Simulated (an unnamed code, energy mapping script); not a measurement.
# EuAl4: exchange couplings from total energies

Aim: the exchange couplings of EuAl4 from the energies of a few collinear orders, and the ordering temperature that they give.

Program: the unnamed code. Level of theory: PBE with U = 6 eV on Eu f, ortho-atomic projectors; plane waves, U on orthogonalised atomic orbitals unless named otherwise, collinear spin, no spin–orbit coupling. Results are calculated unless marked as measured.

Most raw output is cut from this account.

### 1. The structure

The structure is tetragonal, space group I4/mmm (No. 139). The conventional cell has a = 4.336 Å, b = 4.336 Å, c = 11.192 Å, α = 90.00°, β = 90.00°, γ = 90.00°. Nearest to Eu lie 16 Al at 3.32 to 3.54 Å. Al has 8 Al at 2.65 to 3.07 Å and 4 Eu at 3.54 Å nearest. Al has 5 Al at 2.56 to 2.65 Å and 4 Eu at 3.32 Å nearest. Farther neighbours are not listed.

The cell comes from a database of computed structures, and need not be the one that the compound takes in experiment.

The U corrects the self-interaction that lets semilocal functionals spread d and f electrons too far. Its value here is typed, not computed.

### 2. Which atoms carry moments

One run in the crystal's own cell, under PBE with U = 5.4 eV on Eu f, ortho-atomic projectors, shows which elements keep a moment. Transition or f elements with 0.3 μB or more enter the spin model; moments induced on other atoms do not.

The input, input.yaml:

```yaml
crystal:
  lattice:
    - [-2.16793605, 2.16793605, 5.59596076]
    - [2.16793605, -2.16793605, 5.59596076]
    - [2.16793605, 2.16793605, -5.59596076]
  atoms:
    - { symbol: Eu, position: [0.0, 0.0, 0.0], spin: 7.0 }
    - { symbol: Al, position: [0.75, 0.25, 0.5] }
    - { symbol: Al, position: [0.25, 0.75, 0.5] }
    - { symbol: Al, position: [0.61421814, 0.61421814, 0.0] }
    - { symbol: Al, position: [0.38578186, 0.38578186, 0.0] }
magnetization:
  spin_polarized: true
kpoints:
  mp_grid: { grid: [10, 10, 10] }
hamiltonian:
  xc: pbe
  hubbard:
    sites: [{ species: Eu, l: f, u_eff: 5.4 }]
    projectors: ortho-atomic
scf:
  occupations: { method: fermi_dirac, width: 0.1 }
output:
  eigenvalues: true
```

On the command line:

```console
$ dft run input.yaml --threads 4 --pin off --max-ram 8192MiB --backend cpu --events-out ev --progress --plain --runs-dir out
```

Elapsed: 22 s, on 4 threads of Arm Neoverse V2, shared host; peak memory 0.78 GiB.

Spin moment in the sphere by atom:

```tsv
atom	spin moment in the sphere (μB)
Eu1	6.93
Al2	-0.02
Al3	-0.02
Al4	-0.01
Al5	-0.01
```

The run ends ferromagnetic; Eu carries the moments.

### 3. One set of occupation matrices for all orders

A corrected shell can settle in several orbital fillings. One parallel run, with an occupation width a fifth wider than the orders use, therefore is to supply the occupation matrices. All orders start from them.

Changes to input.yaml since step 2:

```diff
@@ -18,6 +18,6 @@
   hubbard:
-    sites: [{ species: Eu, l: f, u_eff: 5.4 }]
+    sites: [{ species: Eu, l: f, u_eff: 6.0 }]
     projectors: ortho-atomic
 scf:
-  occupations: { method: fermi_dirac, width: 0.1 }
+  occupations: { method: fermi_dirac, width: 0.12 }
 output:
```

Elapsed: 23 s, on 4 threads; peak memory 0.78 GiB.

Numbers from this step:

```
final state                       : ferromagnetic
electrons in the corrected shells : 6.938 e
largest moment                    : 6.936 μB
```

### 4. Run 1 (parallel; cell A, 10 atoms)

The parallel order is the zero of energy for this cell and mesh.

The input, input.yaml:

```yaml
crystal:
  lattice:
    - [4.3358721, 0.0, 0.0]
    - [-2.16793605, 2.16793605, 5.59596076]
    - [0.0, -8.6717442, 0.0]
  atoms:
    - { symbol: Eu, position: [0.0, 0.0, 0.5], spin: 7.0 }
    - { symbol: Eu, position: [0.0, 0.0, 0.0], spin: 7.0 }
    - { symbol: Al, position: [0.25, 0.5, 0.375] }
    - { symbol: Al, position: [0.25, 0.5, 0.875] }
    - { symbol: Al, position: [0.75, 0.5, 0.625] }
    - { symbol: Al, position: [0.75, 0.5, 0.125] }
    - { symbol: Al, position: [0.61421814, 0.22843628, 0.80710907] }
    - { symbol: Al, position: [0.61421814, 0.22843628, 0.30710907] }
    - { symbol: Al, position: [0.38578186, 0.77156372, 0.69289093] }
    - { symbol: Al, position: [0.38578186, 0.77156372, 0.19289093] }
magnetization:
  spin_polarized: true
kpoints:
  mp_grid: { grid: [8, 8, 4] }
hamiltonian:
  xc: pbe
  hubbard:
    sites:
      - { species: Eu, l: f, u_eff: 6.0 }
      - { site: 0, l: f, u_eff: 6.0, starting_ns: [{ spin: up, occupation_matrix: eu1_major }, { spin: down, occupation_matrix: eu1_minor }] }
      - { site: 1, l: f, u_eff: 6.0, starting_ns: [{ spin: up, occupation_matrix: eu1_major }, { spin: down, occupation_matrix: eu1_minor }] }
    projectors: ortho-atomic
    occupation_matrices:
      eu1_major:
        matrix:
          - [0.993, 0.0, 0.0, 0.0, 0.0, 0.0, 0.0]
          - [0.0, 0.99, 0.0, 0.0, 0.0, 0.0, 0.0]
          - [0.0, 0.0, 0.99, 0.0, 0.0, 0.0, 0.0]
          - [0.0, 0.0, 0.0, 0.992, 0.0, 0.0, 0.0]
          - [0.0, 0.0, 0.0, 0.0, 0.985, 0.0, 0.0]
          - [0.0, 0.0, 0.0, 0.0, 0.0, 0.99, 0.0]
          - [0.0, 0.0, 0.0, 0.0, 0.0, 0.0, 0.99]
      eu1_minor:
        matrix:
          - [0.001, 0.0, 0.0, 0.0, 0.0, 0.0, 0.0]
          - [0.0, 0.001, 0.0, 0.0, 0.0, 0.0, 0.0]
          - [0.0, 0.0, 0.001, 0.0, 0.0, 0.0, 0.0]
          - [0.0, 0.0, 0.0, 0.001, 0.0, 0.0, 0.0]
          - [0.0, 0.0, 0.0, 0.0, 0.002, 0.0, 0.0]
          - [0.0, 0.0, 0.0, 0.0, 0.0, 0.001, 0.0]
          - [0.0, 0.0, 0.0, 0.0, 0.0, 0.0, 0.001]
scf:
  occupations: { method: fermi_dirac, width: 0.1 }
output:
  eigenvalues: true
  write_density: true
  write_potential: true
  elf: true
  volumetric_format: npy
```

Wall time 45 s (4 threads); peak memory 1.6 GiB; 2.7 min of CPU time.

Spin moment in the sphere by atom:

```tsv
atom	spin moment in the sphere (μB)
Eu1	6.94
Eu2	6.94
Al3	-0.02
Al4	-0.02
Al5	-0.02
Al6	-0.02
Al7	-0.01
Al8	-0.01
Al9	-0.01
Al10	-0.01
```

The run ends ferromagnetic.

Spin density in the ac plane at fractional y = 0.500, with atoms of Al within 0.2 Å of it.

Ten even steps from '0' (-1.93 × 1e-3 e/Å³) to '9' (2.11 × 1e-3 e/Å³), each cell a mean:
```
10000002345542
10121002578864
11222103689975
10122102589974
10011002466653
11111111223322
23455421000000
25788641012100
36899751122210
25899741012210
24666531001100
12233221111111
10000002345542
10121002578864
11222103689975
10122102589974
10011002466653
11111111223322
23455421000000
25788641012100
36899751122210
25899741012210
24666531001100
12233221111111
```
Columns run along a (4.3 Å), rows up along c (8.7 Å). Atoms in or near the plane, at fractional coordinates: Al at (0.25, 0.38), Al at (0.25, 0.88), Al at (0.75, 0.62), Al at (0.75, 0.12).

ELF in the ac plane at fractional y = 0.500, with atoms of Al within 0.2 Å of it. It is the smooth field of the valence electrons, not physical close to the nuclei.

Ten even steps from '0' (0.07) to '9' (0.60), each cell a mean:
```
99866999888889
97100389866678
94022069865568
95010179865578
99523699877788
99999999999999
98888899986699
98666789710038
98655689403206
98655789501017
98777889952369
99999999999999
99866999888889
97100389866678
94022069865568
95010179865578
99523699877788
99999999999999
98888899986699
98666789710038
98655689403206
98655789501017
98777889952369
99999999999999
```
Columns run along a (4.3 Å), rows up along c (8.7 Å). Atoms in or near the plane, at fractional coordinates: Al at (0.25, 0.38), Al at (0.25, 0.88), Al at (0.75, 0.62), Al at (0.75, 0.12).

### 5. Compensated +− start in cell A (10 atoms)

This order reverses 2 of the 4 neighbours at 4.34 Å, 4 of the 4 neighbours at 6.13 Å and 4 of the 8 neighbours at 6.38 Å, counted for an average magnetic atom.

Changes to input.yaml since step 4:

```diff
@@ -7,3 +7,3 @@
     - { symbol: Eu, position: [0.0, 0.0, 0.5], spin: 7.0 }
-    - { symbol: Eu, position: [0.0, 0.0, 0.0], spin: 7.0 }
+    - { symbol: Eu, position: [0.0, 0.0, 0.0], spin: -7.0 }
     - { symbol: Al, position: [0.25, 0.5, 0.375] }
@@ -26,3 +26,3 @@
       - { site: 0, l: f, u_eff: 6.0, starting_ns: [{ spin: up, occupation_matrix: eu1_major }, { spin: down, occupation_matrix: eu1_minor }] }
-      - { site: 1, l: f, u_eff: 6.0, starting_ns: [{ spin: up, occupation_matrix: eu1_major }, { spin: down, occupation_matrix: eu1_minor }] }
+      - { site: 1, l: f, u_eff: 6.0, starting_ns: [{ spin: up, occupation_matrix: eu1_minor }, { spin: down, occupation_matrix: eu1_major }] }
     projectors: ortho-atomic
```

It took 22 s on 4 threads; peak memory 1.5 GiB; 87 s of CPU time.

Spin moment in the sphere by atom:

```tsv
atom	spin moment in the sphere (μB)
Eu1	6.93
Eu2	-6.93
Al3	0.00
Al4	0.00
Al5	0.00
Al6	0.00
Al7	0.00
Al8	0.00
Al9	0.00
Al10	0.00
```

The run ends antiferromagnetic, 2.15 meV a magnetic atom above the parallel order of its cell (energies taken at zero occupation width, not the printed F).

Spin density in the ac plane at fractional y = 0.500, with atoms of Al within 0.2 Å of it.

Values in units of 1e-3 e/Å³, 24 rows by 14 columns, each cell a mean:
```
 0.7  1.0  1.3  1.4  1.4  1.2  0.9  0.6  0.6  0.8  0.9  0.8  0.7  0.6
 0.7  0.8  0.8  0.6  0.7  0.8  0.8  0.6  0.4  0.4  0.4  0.4  0.4  0.4
 0.5  0.5  0.3  0.2  0.2  0.4  0.5  0.5  0.3  0.3  0.3  0.3  0.3  0.4
 0.3  0.1  0.0  0.1  0.1  0.0  0.2  0.4  0.4  0.4  0.5  0.5  0.4  0.4
 0.0 -0.4 -0.7 -0.7 -0.7 -0.6 -0.2  0.2  0.5  0.8  0.9  0.8  0.7  0.5
-0.1 -0.6 -1.1 -1.3 -1.3 -1.0 -0.5  0.2  0.7  1.1  1.3  1.3  0.9  0.5
-0.2 -0.6 -0.9 -1.1 -1.0 -0.8 -0.5  0.0  0.5  1.0  1.1  1.1  0.8  0.4
-0.3 -0.5 -0.6 -0.6 -0.6 -0.5 -0.4 -0.2  0.1  0.2  0.1  0.2  0.2  0.0
-0.4 -0.4 -0.3 -0.3 -0.3 -0.3 -0.4 -0.4 -0.3 -0.2 -0.2 -0.2 -0.2 -0.4
-0.5 -0.4 -0.3 -0.3 -0.3 -0.3 -0.4 -0.6 -0.7 -0.5 -0.4 -0.4 -0.6 -0.7
-0.6 -0.5 -0.6 -0.6 -0.6 -0.5 -0.5 -0.7 -1.0 -1.1 -1.1 -1.1 -1.1 -0.9
-0.7 -0.8 -1.0 -1.2 -1.2 -0.9 -0.7 -0.7 -0.9 -1.3 -1.4 -1.4 -1.1 -0.8
-0.7 -1.0 -1.3 -1.4 -1.4 -1.2 -0.9 -0.6 -0.6 -0.8 -0.9 -0.8 -0.7 -0.6
-0.7 -0.8 -0.8 -0.6 -0.7 -0.8 -0.8 -0.6 -0.4 -0.4 -0.4 -0.4 -0.4 -0.4
-0.5 -0.5 -0.3 -0.2 -0.2 -0.4 -0.5 -0.5 -0.3 -0.3 -0.3 -0.3 -0.3 -0.4
-0.3 -0.1  0.0 -0.1 -0.1  0.0 -0.2 -0.4 -0.4 -0.4 -0.5 -0.5 -0.4 -0.4
 0.0  0.4  0.7  0.7  0.7  0.6  0.2 -0.2 -0.5 -0.8 -0.9 -0.8 -0.7 -0.5
 0.1  0.6  1.1  1.3  1.3  1.0  0.5 -0.2 -0.7 -1.1 -1.3 -1.3 -0.9 -0.5
 0.2  0.6  0.9  1.1  1.0  0.8  0.5  0.0 -0.5 -1.0 -1.1 -1.1 -0.8 -0.4
 0.3  0.5  0.6  0.6  0.6  0.5  0.4  0.2 -0.1 -0.2 -0.1 -0.2 -0.2  0.0
 0.4  0.4  0.3  0.3  0.3  0.3  0.4  0.4  0.3  0.2  0.2  0.2  0.2  0.4
 0.5  0.4  0.3  0.3  0.3  0.3  0.4  0.6  0.7  0.5  0.4  0.4  0.6  0.7
 0.6  0.5  0.6  0.6  0.6  0.5  0.5  0.7  1.0  1.1  1.1  1.1  1.1  0.9
 0.7  0.8  1.0  1.2  1.2  0.9  0.7  0.7  0.9  1.3  1.4  1.4  1.1  0.8
```
Columns run along a (4.3 Å), rows up along c (8.7 Å). Atoms in or near the plane, at fractional coordinates: Al at (0.25, 0.38), Al at (0.25, 0.88), Al at (0.75, 0.62), Al at (0.75, 0.12).

ELF in the ac plane at fractional y = 0.500, with atoms of Al within 0.2 Å of it. It is the smooth field of the valence electrons, not physical close to the nuclei.

Values, 24 rows by 14 columns, each cell a mean:
```
0.58 0.59 0.50 0.39 0.42 0.54 0.60 0.57 0.54 0.52 0.52 0.52 0.52 0.54
0.58 0.45 0.15 0.08 0.08 0.26 0.52 0.57 0.50 0.44 0.40 0.41 0.46 0.53
0.56 0.31 0.07 0.22 0.18 0.10 0.42 0.57 0.49 0.39 0.34 0.36 0.43 0.52
0.57 0.37 0.08 0.14 0.10 0.16 0.46 0.57 0.50 0.41 0.37 0.38 0.44 0.52
0.59 0.55 0.34 0.20 0.23 0.43 0.58 0.57 0.52 0.48 0.46 0.47 0.49 0.53
0.57 0.59 0.58 0.55 0.56 0.59 0.58 0.56 0.56 0.57 0.57 0.57 0.57 0.56
0.57 0.54 0.52 0.52 0.52 0.52 0.54 0.58 0.59 0.50 0.39 0.42 0.54 0.60
0.57 0.50 0.44 0.40 0.41 0.46 0.53 0.58 0.45 0.15 0.08 0.09 0.26 0.52
0.57 0.49 0.39 0.34 0.36 0.43 0.52 0.56 0.31 0.07 0.23 0.17 0.10 0.42
0.57 0.50 0.41 0.37 0.38 0.44 0.52 0.57 0.37 0.08 0.13 0.10 0.16 0.46
0.57 0.52 0.48 0.46 0.47 0.49 0.53 0.59 0.55 0.34 0.20 0.23 0.43 0.58
0.56 0.56 0.57 0.57 0.57 0.57 0.56 0.57 0.59 0.58 0.55 0.56 0.59 0.58
0.58 0.59 0.50 0.39 0.42 0.54 0.60 0.57 0.54 0.52 0.52 0.52 0.52 0.54
0.58 0.45 0.15 0.08 0.08 0.26 0.52 0.57 0.50 0.44 0.40 0.41 0.46 0.53
0.56 0.31 0.07 0.22 0.18 0.10 0.42 0.57 0.49 0.39 0.34 0.36 0.43 0.52
0.57 0.37 0.08 0.14 0.10 0.16 0.46 0.57 0.50 0.41 0.37 0.38 0.44 0.52
0.59 0.55 0.34 0.20 0.23 0.43 0.58 0.57 0.52 0.48 0.46 0.47 0.49 0.53
0.57 0.59 0.58 0.55 0.56 0.59 0.58 0.56 0.56 0.57 0.57 0.57 0.57 0.56
0.57 0.54 0.52 0.52 0.52 0.52 0.54 0.58 0.59 0.50 0.39 0.42 0.54 0.60
0.57 0.50 0.44 0.40 0.41 0.46 0.53 0.58 0.45 0.15 0.08 0.09 0.26 0.52
0.57 0.49 0.39 0.34 0.36 0.43 0.52 0.56 0.31 0.07 0.23 0.17 0.10 0.42
0.57 0.50 0.41 0.37 0.38 0.44 0.52 0.57 0.37 0.08 0.13 0.10 0.16 0.46
0.57 0.52 0.48 0.46 0.47 0.49 0.53 0.59 0.55 0.34 0.20 0.23 0.43 0.58
0.56 0.56 0.57 0.57 0.57 0.57 0.56 0.57 0.59 0.58 0.55 0.56 0.59 0.58
```
Columns run along a (4.3 Å), rows up along c (8.7 Å). Atoms in or near the plane, at fractional coordinates: Al at (0.25, 0.38), Al at (0.25, 0.88), Al at (0.75, 0.62), Al at (0.75, 0.12).

### 6. Parallel start in cell B (10 atoms)

The parallel order again, as the reference for this cell.

This run holds the same structure in another cell (a 4.336 → 6.132 Å, b 6.381 → 6.132 Å, c 8.672 → 6.381 Å, α 109.9 → 90.0°, β 90.0 → 118.7°, γ 109.9 → 90.0°).

The input, input.yaml:

```yaml
crystal:
  lattice:
    - [-4.3358721, 4.3358721, 0.0]
    - [4.3358721, 4.3358721, 0.0]
    - [2.16793605, -2.16793605, -5.59596076]
  atoms:
    - { symbol: Eu, position: [0.0, 0.0, 0.0], spin: 7.0 }
    - { symbol: Eu, position: [0.5, 0.5, 0.0], spin: 7.0 }
    - { symbol: Al, position: [0.0, 0.25, 0.5] }
    - { symbol: Al, position: [0.5, 0.75, 0.5] }
    - { symbol: Al, position: [0.5, 0.25, 0.5] }
    - { symbol: Al, position: [0.0, 0.75, 0.5] }
    - { symbol: Al, position: [0.38578186, 0.0, 0.77156372] }
    - { symbol: Al, position: [0.88578186, 0.5, 0.77156372] }
    - { symbol: Al, position: [0.61421814, 0.0, 0.22843628] }
    - { symbol: Al, position: [0.11421814, 0.5, 0.22843628] }
magnetization:
  spin_polarized: true
kpoints:
  mp_grid: { grid: [6, 5, 6] }
hamiltonian:
  xc: pbe
  hubbard:
    sites:
      - { species: Eu, l: f, u_eff: 6.0 }
      - { site: 0, l: f, u_eff: 6.0, starting_ns: [{ spin: up, occupation_matrix: eu1_major }, { spin: down, occupation_matrix: eu1_minor }] }
      - { site: 1, l: f, u_eff: 6.0, starting_ns: [{ spin: up, occupation_matrix: eu1_major }, { spin: down, occupation_matrix: eu1_minor }] }
    projectors: ortho-atomic
    occupation_matrices:
      eu1_major:
        matrix:
          - [0.993, 0.0, 0.0, 0.0, 0.0, 0.0, 0.0]
          - [0.0, 0.99, 0.0, 0.0, 0.0, 0.0, 0.0]
          - [0.0, 0.0, 0.99, 0.0, 0.0, 0.0, 0.0]
          - [0.0, 0.0, 0.0, 0.992, 0.0, 0.0, 0.0]
          - [0.0, 0.0, 0.0, 0.0, 0.985, 0.0, 0.0]
          - [0.0, 0.0, 0.0, 0.0, 0.0, 0.99, 0.0]
          - [0.0, 0.0, 0.0, 0.0, 0.0, 0.0, 0.99]
      eu1_minor:
        matrix:
          - [0.001, 0.0, 0.0, 0.0, 0.0, 0.0, 0.0]
          - [0.0, 0.001, 0.0, 0.0, 0.0, 0.0, 0.0]
          - [0.0, 0.0, 0.001, 0.0, 0.0, 0.0, 0.0]
          - [0.0, 0.0, 0.0, 0.001, 0.0, 0.0, 0.0]
          - [0.0, 0.0, 0.0, 0.0, 0.002, 0.0, 0.0]
          - [0.0, 0.0, 0.0, 0.0, 0.0, 0.001, 0.0]
          - [0.0, 0.0, 0.0, 0.0, 0.0, 0.0, 0.001]
scf:
  occupations: { method: fermi_dirac, width: 0.1 }
output:
  eigenvalues: true
```

It took 23 s on 4 threads; peak memory 1.1 GiB; 85 s of CPU time.

The run ends ferromagnetic. For each magnetic atom its energy differs from the parallel run of the first cell by 9.17 meV, an error that one common reference would have brought in.

### 7. Compensated +− start in cell B (10 atoms)

This order reverses 4 of the 4 neighbours at 4.34 Å, 0 of the 4 neighbours at 6.13 Å and 4 of the 8 neighbours at 6.38 Å, counted for an average magnetic atom.

Changes to input.yaml since step 6:

```diff
@@ -7,3 +7,3 @@
     - { symbol: Eu, position: [0.0, 0.0, 0.0], spin: 7.0 }
-    - { symbol: Eu, position: [0.5, 0.5, 0.0], spin: 7.0 }
+    - { symbol: Eu, position: [0.5, 0.5, 0.0], spin: -7.0 }
     - { symbol: Al, position: [0.0, 0.25, 0.5] }
@@ -26,3 +26,3 @@
       - { site: 0, l: f, u_eff: 6.0, starting_ns: [{ spin: up, occupation_matrix: eu1_major }, { spin: down, occupation_matrix: eu1_minor }] }
-      - { site: 1, l: f, u_eff: 6.0, starting_ns: [{ spin: up, occupation_matrix: eu1_major }, { spin: down, occupation_matrix: eu1_minor }] }
+      - { site: 1, l: f, u_eff: 6.0, starting_ns: [{ spin: up, occupation_matrix: eu1_minor }, { spin: down, occupation_matrix: eu1_major }] }
     projectors: ortho-atomic
```

It took 25 s on 4 threads; peak memory 1.1 GiB; 99 s of CPU time.

The run ends antiferromagnetic, 0.04 meV a magnetic atom above the parallel order of its cell (energies taken at zero occupation width, not the printed F).

### 8. Order 5: parallel, cell C of 10 atoms

A new cell needs its own zero of energy.

This run holds the same structure in another cell (a 6.132 → 4.336 Å, b 6.132 → 4.336 Å, c 6.381 → 11.192 Å, β 118.7 → 90.0°).

The input, input.yaml:

```yaml
crystal:
  lattice:
    - [0.0, -4.3358721, 0.0]
    - [-4.3358721, 0.0, 0.0]
    - [0.0, 0.0, -11.19192152]
  atoms:
    - { symbol: Eu, position: [0.5, 0.5, 0.5], spin: 7.0 }
    - { symbol: Eu, position: [0.0, 0.0, 0.0], spin: 7.0 }
    - { symbol: Al, position: [0.0, 0.5, 0.25] }
    - { symbol: Al, position: [0.5, 0.0, 0.75] }
    - { symbol: Al, position: [0.5, 0.0, 0.25] }
    - { symbol: Al, position: [0.0, 0.5, 0.75] }
    - { symbol: Al, position: [0.5, 0.5, 0.88578186] }
    - { symbol: Al, position: [0.0, 0.0, 0.38578186] }
    - { symbol: Al, position: [0.5, 0.5, 0.11421814] }
    - { symbol: Al, position: [0.0, 0.0, 0.61421814] }
magnetization:
  spin_polarized: true
kpoints:
  mp_grid: { grid: [7, 7, 3] }
hamiltonian:
  xc: pbe
  hubbard:
    sites:
      - { species: Eu, l: f, u_eff: 6.0 }
      - { site: 0, l: f, u_eff: 6.0, starting_ns: [{ spin: up, occupation_matrix: eu1_major }, { spin: down, occupation_matrix: eu1_minor }] }
      - { site: 1, l: f, u_eff: 6.0, starting_ns: [{ spin: up, occupation_matrix: eu1_major }, { spin: down, occupation_matrix: eu1_minor }] }
    projectors: ortho-atomic
    occupation_matrices:
      eu1_major:
        matrix:
          - [0.993, 0.0, 0.0, 0.0, 0.0, 0.0, 0.0]
          - [0.0, 0.99, 0.0, 0.0, 0.0, 0.0, 0.0]
          - [0.0, 0.0, 0.99, 0.0, 0.0, 0.0, 0.0]
          - [0.0, 0.0, 0.0, 0.992, 0.0, 0.0, 0.0]
          - [0.0, 0.0, 0.0, 0.0, 0.985, 0.0, 0.0]
          - [0.0, 0.0, 0.0, 0.0, 0.0, 0.99, 0.0]
          - [0.0, 0.0, 0.0, 0.0, 0.0, 0.0, 0.99]
      eu1_minor:
        matrix:
          - [0.001, 0.0, 0.0, 0.0, 0.0, 0.0, 0.0]
          - [0.0, 0.001, 0.0, 0.0, 0.0, 0.0, 0.0]
          - [0.0, 0.0, 0.001, 0.0, 0.0, 0.0, 0.0]
          - [0.0, 0.0, 0.0, 0.001, 0.0, 0.0, 0.0]
          - [0.0, 0.0, 0.0, 0.0, 0.002, 0.0, 0.0]
          - [0.0, 0.0, 0.0, 0.0, 0.0, 0.001, 0.0]
          - [0.0, 0.0, 0.0, 0.0, 0.0, 0.0, 0.001]
scf:
  occupations: { method: fermi_dirac, width: 0.1 }
output:
  eigenvalues: true
```

Elapsed: 13 s, on 4 threads; peak memory 0.82 GiB; 44 s of CPU time.

The run ends ferromagnetic. For each magnetic atom its energy differs from the parallel run of the first cell by -5.23 meV, an error that one common reference would have brought in.

### 9. Order 6: compensated +−, cell C of 10 atoms

This order reverses 0 of the 4 neighbours at 4.34 Å, 0 of the 4 neighbours at 6.13 Å and 8 of the 8 neighbours at 6.38 Å, counted for an average magnetic atom.

Changes to input.yaml since step 8:

```diff
@@ -7,3 +7,3 @@
     - { symbol: Eu, position: [0.5, 0.5, 0.5], spin: 7.0 }
-    - { symbol: Eu, position: [0.0, 0.0, 0.0], spin: 7.0 }
+    - { symbol: Eu, position: [0.0, 0.0, 0.0], spin: -7.0 }
     - { symbol: Al, position: [0.0, 0.5, 0.25] }
@@ -26,3 +26,3 @@
       - { site: 0, l: f, u_eff: 6.0, starting_ns: [{ spin: up, occupation_matrix: eu1_major }, { spin: down, occupation_matrix: eu1_minor }] }
-      - { site: 1, l: f, u_eff: 6.0, starting_ns: [{ spin: up, occupation_matrix: eu1_major }, { spin: down, occupation_matrix: eu1_minor }] }
+      - { site: 1, l: f, u_eff: 6.0, starting_ns: [{ spin: up, occupation_matrix: eu1_minor }, { spin: down, occupation_matrix: eu1_major }] }
     projectors: ortho-atomic
```

Run time: 12 s. Hardware: 4 threads; peak memory 0.86 GiB; 47 s of CPU time.

The run ends antiferromagnetic, 1.67 meV a magnetic atom below the parallel order of its cell (energies taken at zero occupation width, not the printed F).

[end of part 1 of 2]

[Logs and program files are shortened in this print: banners, set-up blocks, solver, clock and traceback lines can be left out without a mark of their own.]

[Logs are printed without paths, hosts, clocks, repeated set-up lines and the standing remarks that a program may print on its own settings, such as how far it seeks lower states.]

[Hosts, paths, dates, database ids (printed as entryN), source tags and the programs' standing remarks are cut or masked in the printed files.]

[Where a cell is said to come from a database of computed structures, the database is the Materials Project.]
